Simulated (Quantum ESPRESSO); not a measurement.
## KCl (Sylvite): heat capacity C_V against temperature, fitted and tested on a withheld row

System: KCl (Sylvite), 1 K and 1 Cl in the cell, space group Fm-3m. Cell as run: a = 4.296, b = 4.296, c = 4.296 Å, angles 60.0, 60.0, 60.0°, 2 atoms. From the study “KCl (Sylvite): phonons by linear response”.

Method: DFT LDA, scalar-relativistic, plane waves, PseudoDojo norm-conserving pseudopotentials (Quantum ESPRESSO 7.5). Settings shared by all rows: cutoff 79 Ry, 8×8×8 k-mesh, fixed occupations, 4×4×4 q-mesh, acoustic sum rule “simple”, DOS mesh 13×13×13. These are harmonic frequencies at zero temperature: anharmonic shifts and linewidths and thermal expansion are left out.

Harmonic thermodynamic functions per atom, summed over the density of states scaled to three modes an atom; melting is ignored.

The table, with one value held back:

```
temperature (K)  heat capacity C_V (J/mol-atom/K)
              0                              0.00
             50                              9.86
            100                             18.80
            200                             23.14
            300                                 ?
            400                             24.47
            500                             24.64
            600                             24.73
            700                             24.79
            800                             24.82
            900                             24.85
           1000                             24.87
```

Q: Choose a law, fit it, and give the withheld heat capacity C_V (temperature = 300 K).

**Law.** At high temperature the harmonic heat capacity approaches 3R as C_V = 3R (1 − Θ²/20T² + b/T⁴), a parabola in 1/T², with Θ the second-moment Debye temperature. Only rows above 0.85 × 3R are used. In symbols, C_V = c0 + c1 w + c2 w², w = 10⁴/T², with heat capacity C_V in J/mol-atom/K.

**Fit.** Least squares on 8 rows gives c0 = 24.9446, c1 = -7.7192 and c2 = 2.0043.

```
temperature (K)         w  computed     fit  computed − fit
            200      0.25     23.14  23.140           0.000
            400    0.0625     24.47  24.470           0.000
            500      0.04     24.64  24.639           0.001
            600  0.027778     24.73  24.732          -0.002
            700  0.020408     24.79  24.788           0.002
            800  0.015625     24.82  24.824          -0.004
            900  0.012346     24.85  24.850           0.000
           1000      0.01     24.87  24.868           0.002
```

The intercept, 24.94, stands against 3R = 24.94 J/(mol K). From the linear term, Θ = √(−20 × 10⁴ c1 / c0) = 249 K.

**Prediction.** At temperature = 300 K, w = 0.11111, so the law predicts 24.112 J/mol-atom/K. The computed value is 24.12 J/mol-atom/K, 0.008 above the prediction (under 0.1 % of it). The row lies between fitted rows, so this is an interpolation. The miss is 4 times the rms residual of the fit, 0.002.

Measured cost of this study's runs, whether or not they are used above (LDA, KCl, 2 atoms, k-mesh 8×8×8, cutoff 79 Ry), on shared hosts:

| program | run | q-mesh | hardware | wall time |
| --- | --- | --- | --- | --- |
| Quantum ESPRESSO's pw.x | SCF | – | 4 MPI ranks of Arm Neoverse V1 | 8.8 s |
| Quantum ESPRESSO's ph.x | phonons by linear response | 4×4×4 | 4 MPI ranks of Arm Neoverse V1 | 52 min |
| Quantum ESPRESSO's matdyn.x | phonon density of states | 4×4×4 | 1 thread of Arm Neoverse V1 | 4.7 s |

Each time is that of one step. Some steps read the files of earlier runs, which need not all be listed here.

[Host names and launcher messages were left out of these logs when they were recorded.]

[Logs are printed without paths, hosts, clocks, repeated set-up lines and the standing remarks that a program may print on its own settings, such as how far it seeks lower states.]

[Hosts, paths, dates, database ids (printed as entryN), source tags and the programs' standing remarks are cut or masked in the printed files.]
